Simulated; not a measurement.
# Sc2Si2O7 (C2/m): V_O (site 1), q = −1

How does the lattice of Sc2Si2O7 (C2/m) respond to V_O (site 1) at charge −1, and which states lie at the filling edge? The model is a cell of 88 host atoms with 1 O taken out.

Program: an electronic-structure code. Level of theory: plane-wave PAW DFT, PBEsol; relaxation and single points of a defect supercell at fixed charge in a uniform background. Results are calculated unless marked as measured.

This is a report of a sequence of runs, with most program output left out.

## 1. The starting structure

The cell holds 87 atoms: 16 Sc, 16 Si and 55 O. Cell: a = 10.679 Å, b = 10.679 Å, c = 9.390 Å, α = 97.6°, β = 97.6°, γ = 105.3°. It derives from Sc2Si2O7 (space group C2/m). Nearest the centre at fractional (0.539, 0.698, 0.606): Si80 at 1.64 Å, Sc35 at 2.07 Å, Sc78 at 2.17 Å, O27 at 2.56 Å, O85 at 2.63 Å, O86 at 2.69 Å, O83 at 2.70 Å, O87 at 2.74 Å. The cell carries charge −1.

Structure file:

The host's dielectric constants go in as inputs: principal values (3.42, 3.63, 3.74) for the electrons alone, principal values (9.15, 10.01, 12.25) with the ions, computed on the host (DFPT, PBEsol).

The cell's shortest repeat is 9.4 Å.

Spin is on, and the cell's moment is fixed at 1 μB.

## 2. Relaxation, PBEsol

Each atom starts 0.03 Å or so off its site in a random direction. Forces are taken at the zone centre alone. The cell holds 1 electron more than the neutral one, with a uniform background that keeps it neutral on the whole. The electron count is odd, so at least one spin is unpaired; this run locks the moment at 1 μB.

qm1_M1.relax/input.yaml reads:

```yaml
crystal:
  lattice:
    - [3.23970323, -4.24461095, -0.00073811]
    - [3.23970323, 4.24461095, -0.00073811]
    - [-1.02847496, 0.0, 4.58114321]
  atoms:
    - { symbol: Sc, position: [0.30955155, 0.69044845, 0.0] }
    - { symbol: Sc, position: [0.69044845, 0.30955155, 0.0] }
    - { symbol: Si, position: [0.22609823, 0.22609823, 0.40727972] }
    - { symbol: Si, position: [0.77390177, 0.77390177, 0.59272028] }
    - { symbol: O, position: [0.92239683, 0.60475754, 0.78813992] }
    - { symbol: O, position: [0.39524246, 0.07760317, 0.21186008] }
    - { symbol: O, position: [0.07760317, 0.39524246, 0.21186008] }
    - { symbol: O, position: [0.60475754, 0.92239683, 0.78813992] }
    - { symbol: O, position: [0.0, 0.0, 0.5] }
    - { symbol: O, position: [0.60309076, 0.60309076, 0.27857104] }
    - { symbol: O, position: [0.39690924, 0.39690924, 0.72142896] }
  supercell: [2, 2, 2]
  defects: [{ vacancy: 83 }]
total_charge: -1
basis:
  ecutwfc: 420
  xc_grid: 2
hamiltonian:
  xc: pbesol
kpoints:
  mp_grid: { grid: [1, 1, 1] }
magnetization:
  spin_polarized: true
  initial_magnetization: 1
  spin_locking: { lock_magnetization: hard }
scf:
  occupations: { method: fixed }
  max_iter: 100
output:
  forces: true
  charged_corrections:
    epsilon: [[3.73, 0.0, 0.05], [0.0, 3.63, 0.0], [0.05, 0.0, 3.43]]
    static_epsilon: [[12.14, 0.0, -0.56], [0.0, 10.01, 0.0], [-0.56, 0.0, 9.26]]
relax:
  f_tol: 0.02
  max_steps: 80
  random_displacement: { amplitude: 0.03, seed: 1103 }
checkpoint:
  write: "../qm1_M1.relax.run"
  compress: false
  write_wavefunctions: true
  write_every: 100000
```

Command:

```sh
> dft run input.yaml --threads 4 --pin off --max-ram 6594MiB --backend cpu --events-out ev --progress --plain --runs-dir out
```

Wall time 2.2 min (4 threads of Arm Neoverse V2, shared host); peak memory 2.3 GiB.

The steps of the relaxation:

```tsv
step	energy less that of the first step (eV)	largest force component (eV/Å)
1	0.0000	3.0159
2	-0.8290	1.4869
3	-1.2648	0.2434
4	-1.1591	0.5833
5	-1.2823	0.0309
6	-1.2832	0.0231
7	-1.2832	0.0190
```

Relaxation step 4 was tried and not accepted.

The atoms that moved most (Å, from the sites as typed, ahead of the random displacement, the mean shift of all atoms taken out):

```tsv
atom	dx	dy	dz	length
Si80	0.016	0.197	-0.132	0.238
O53	-0.005	-0.128	0.069	0.145
Sc78	0.091	-0.010	-0.051	0.105
O27	-0.035	-0.049	0.078	0.099
O87	0.012	0.057	-0.061	0.084
O83	0.011	0.071	-0.036	0.080
Sc68	-0.017	0.038	-0.068	0.079
Si26	-0.016	-0.054	0.045	0.072
```

The largest force component ends at 0.0190 eV/Å, within the tolerance of 0.02 eV/Å. The energy fell by 1.28 eV, counted from the randomly displaced start.

Neighbours of the ideal centre at the end:

```tsv
atom	distance (Å)
Si80	1.404
Sc35	2.089
Sc78	2.276
O27	2.459
O85	2.624
O83	2.626
O87	2.668
O86	2.678
```

## 3. Levels and charges at this geometry

This run also reports how far each state near the gap is spread, and the spin density at the nuclei.

qm1_M1.point/input.yaml reads:

```yaml
crystal:
  checkpoint: "../qm1_M1.relax.run"
  host: checkpoint
total_charge: -1
basis:
  ecutwfc: 420
  xc_grid: 2
hamiltonian:
  xc: pbesol
kpoints:
  mp_grid: { grid: [1, 1, 1] }
magnetization:
  spin_polarized: true
  initial_magnetization: 1
  spin_locking: { lock_magnetization: hard }
scf:
  occupations: { method: fermi_dirac, width: 0.01 }
  max_iter: 100
output:
  forces: true
  eigenvalues: true
  charged_corrections:
    epsilon: [[3.73, 0.0, 0.05], [0.0, 3.63, 0.0], [0.05, 0.0, 3.43]]
    static_epsilon: [[12.14, 0.0, -0.56], [0.0, 10.01, 0.0], [-0.56, 0.0, 9.26]]
    defect_position: [0.53924, 0.696638, 0.606704]
  eigenstates: { localisation: true }
  populations: true
  efg: {}
checkpoint:
  read: "../qm1_M1.relax.run"
  write: "../qm1_M1.point.run"
  compress: false
  write_wavefunctions: false
  write_every: 100000
```

Run time: 26 s. Hardware: 4 threads; peak memory 2.1 GiB; 99 s of CPU time.

From eigenstates.tsv, first k-point; energies on the run's zero. The participation number counts the atoms that a state is spread over, of 87; bands count from 0.

```tsv
spin	band	energy (eV)	occupation	participation	largest share on	share
down	279	5.916	1.00	19.6	O66	0.12
down	280	5.920	1.00	43.3	O42	0.04
down	281	5.931	1.00	32.4	O22	0.06
down	282	6.014	1.00	22.4	O55	0.10
down	283	6.135	1.00	7.6	O87	0.29
down	284	7.742	1.00	4.7	Si80	0.42
down	285	10.591	0.00	28.1	Sc23	0.05
down	286	10.758	0.00	6.2	Sc78	0.34
down	287	10.920	0.00	22.2	Sc78	0.10
down	288	11.016	0.00	9.4	Sc35	0.30
down	289	11.042	0.00	15.8	Sc45	0.15
up	280	5.921	1.00	43.4	O42	0.04
up	281	5.930	1.00	33.0	O22	0.06
up	282	6.013	1.00	22.5	O55	0.10
up	283	6.135	1.00	7.6	O87	0.29
up	284	7.723	1.00	4.8	Si80	0.42
up	285	10.463	1.00	22.7	Sc35	0.13
up	286	10.650	0.00	8.2	Sc35	0.25
up	287	10.823	0.00	19.1	Sc78	0.13
up	288	10.927	0.00	14.3	Sc35	0.21
up	289	10.960	0.00	18.8	Sc35	0.14
up	290	10.981	0.00	19.1	Sc13	0.12
```

Under PBEsol at the zone centre alone, the highest filled state is spin up, spread over 23 of 87 atoms, and the lowest empty one, 0.13 eV above it, is spin down, spread over 28 of 87 atoms.

Valence electrons by atom (Löwdin), nearest atoms first, with the excess over far atoms of the same element, which can also hold differences between inequivalent host sites (the log counts sites from 0):

```tsv
atom	distance from the centre (Å)	electrons	excess
Si80	1.40	3.055	0.694
Sc35	2.09	9.857	0.117
Sc78	2.28	9.804	0.063
O27	2.46	6.760	-0.002
O85	2.62	6.781	0.019
O83	2.63	6.741	-0.020
O87	2.67	6.724	-0.037
O86	2.68	6.731	-0.031
```

The largest moments in the atoms' spheres: Sc35 0.09, Sc34 0.05, Sc12 0.04, Sc23 0.04, Sc24 0.04, Sc13 0.03 μB.

Isotropic hyperfine couplings from the contact spin densities (Fermi contact term with core polarisation, no dipolar part), the largest:

```tsv
atom	isotope	distance from the centre (Å)	contact spin density (e/Å³)	A (MHz)
Sc35	45Sc	2.09	-0.0995	-16.0
Si37	29Si	3.39	0.0849	-11.2
Si26	29Si	4.08	0.0834	-11.0
Si58	29Si	4.25	0.0724	-9.5
Si80	29Si	1.40	-0.0649	8.6
Si25	29Si	5.32	0.0591	-7.8
Si4	29Si	3.93	0.0467	-6.1
Si3	29Si	6.93	0.0441	-5.8
Sc68	45Sc	4.68	-0.0350	-5.6
Si15	29Si	4.02	0.0417	-5.5
```

## 4. A variation

A result that moves with a numerical setting isn't converged in it, so settings are changed against the first run's last step.

qm1_M1.try0/input.yaml reads:

```yaml
crystal:
  lattice:
    - [6.47940647, -8.4892219, -0.00147621]
    - [6.47940647, 8.4892219, -0.00147621]
    - [-2.05694992, 0.0, 9.16228642]
  atoms:
    - { symbol: Sc, position: [0.15566041, 0.34508953, -0.00015318] }
    - { symbol: Sc, position: [0.34461825, 0.15469499, -0.00053089] }
[... 5 atom lines left out ...]
    - { symbol: O, position: [0.30204394, 0.45959077, 0.39466622] }
[... 18 atom lines left out ...]
    - { symbol: O, position: [0.46288635, 0.79830985, 0.40278105] }
[... 7 atom lines left out ...]
    - { symbol: Sc, position: [0.34288981, 0.65176556, 0.50173107] }
[... 2 atom lines left out ...]
    - { symbol: O, position: [0.46193504, 0.80325197, 0.89470639] }
[... 4 atom lines left out ...]
    - { symbol: O, position: [0.30253738, 0.80076355, 0.64141596] }
[... 33 atom lines left out ...]
    - { symbol: O, position: [0.69795145, 0.69846245, 0.35950989] }
    - { symbol: Sc, position: [0.66158512, 0.8509164, 0.49460034] }
[... 1 atom line left out ...]
    - { symbol: Si, position: [0.60050941, 0.62376553, 0.68937038] }
[... 2 atom lines left out ...]
    - { symbol: O, position: [0.69379467, 0.54334479, 0.60222657] }
[... 1 atom line left out ...]
    - { symbol: O, position: [0.50312472, 0.50114924, 0.75122352] }
    - { symbol: O, position: [0.79966144, 0.80581116, 0.63769591] }
    - { symbol: O, position: [0.69502549, 0.70180986, 0.85424374] }
  host:
    repeats: [2, 2, 2]
    atoms:
      - { symbol: Sc, position: [0.30955155, 0.69044845, 0.0] }
      - { symbol: Sc, position: [0.69044845, 0.30955155, 0.0] }
      # ... 9 more atoms of the perfect host
total_charge: -1
basis:
  ecutwfc: 420
  xc_grid: 1
hamiltonian:
  xc: pbesol
kpoints:
  mp_grid: { grid: [1, 1, 1] }
magnetization:
  spin_polarized: true
  initial_magnetization: 1
  spin_locking: { lock_magnetization: hard }
scf:
  occupations: { method: fixed }
  mixing: { preconditioner: none }
  max_iter: 100
output:
  forces: true
  eigenvalues: true
  charged_corrections:
    epsilon: [[3.73, 0.0, 0.05], [0.0, 3.63, 0.0], [0.05, 0.0, 3.43]]
    static_epsilon: [[12.14, 0.0, -0.56], [0.0, 10.01, 0.0], [-0.56, 0.0, 9.26]]
    defect_position: [0.53924, 0.696638, 0.606704]
```

Wall time 47 s (4 threads); peak memory 2.1 GiB; 3.1 min of CPU time.

The change under test: scf.mixing.preconditioner = "none" and basis.xc_grid = 1 (was 2). Keys that steer the run, such as step limits, occupations and the start, can differ too, as the input shows.

The energy moves by -0.001 eV against the sound run on this structure.

From the caveats of place-levels on the PBEsol run of this state at the zone centre alone, each cut to its opening words:

- charge −1 (1 μB): how wide its charge is, is not read beside other atoms or cores, and a band state would take no correction
- charge −1 (1 μB): its only k-point is the zone centre, where a defect's energies can be off by tenths of an eV or more
- charge −1 (1 μB): a band-filling correction moves a carrier to the host's band edge, which changes its energy by -0.077 eV
- charge −1 (1 μB): its displacements don't fall off away from the defect: farther atoms stand 0.016 Å off the host's places
- charge −1 (1 μB): flagged: stability check not made

## 5. Results

* charge: −1
* total moment: 1.00 μB, locked in the input
* energy gained in the first finished relaxation of this state as set up: 1.28 eV, from the randomly displaced start
* largest displacement from the ideal sites: 0.24 Å
* atoms nearest to the centre: Si 1.40, Sc 2.09, Sc 2.28, O 2.46, O 2.62, O 2.63, O 2.67, O 2.68 Å
* highest filled state at the first k-point: spin up, spread over 23 of 87 atoms
* lowest empty state at the first k-point: 0.13 eV above it, spin down, spread over 28 of 87 atoms

At charge −1 the cell relaxes by 1.28 eV from its start (a figure that depends in part on that start) in its first finished relaxation; after the last one (PBEsol) atoms stand up to 0.24 Å from the ideal sites; at the first k-point the highest filled state is spread over 23 of 87 atoms and the lowest empty one lies 0.13 eV above it. place-levels (PBEsol) holds charge −1 at 1 μB, and puts (0/−1) at 4.42 eV (with band filling) above the valence top, with a gap of 4.42 eV. The energy fell by 1.283 eV from the randomly displaced start; against the sites as typed, Si80 ends farthest off, by 0.24 Å, once the mean shift is taken out. Under PBEsol at the zone centre alone, the place-levels run that reads this state adds a band-filling term of -0.08 eV, which it does where it finds carriers beyond a band edge of the host. Under PBEsol the spin or a carrier reads as spread out; as far as it is, those hyperfine couplings shrink as the cell grows and aren't those of a centre alone. Keep in mind: sampling at the zone centre alone can move energies of charged and open-shell states by tenths of an eV or more in cells of this size; PBEsol makes the gap too small and tends to spread out bound carriers.

[Logs are printed without paths, hosts, clocks, repeated set-up lines and the standing remarks that a program may print on its own settings, such as how far it seeks lower states.]

[Hosts, paths, dates, database ids (printed as entryN), source tags and the programs' standing remarks are cut or masked in the printed files.]

[A defect's name tells the site on which it was built; relaxed atoms can leave that site.]

[For some hosts the program warned that the k-mesh of the response run may be too coarse for force constants and the static dielectric constant; such warnings are not shown here.]
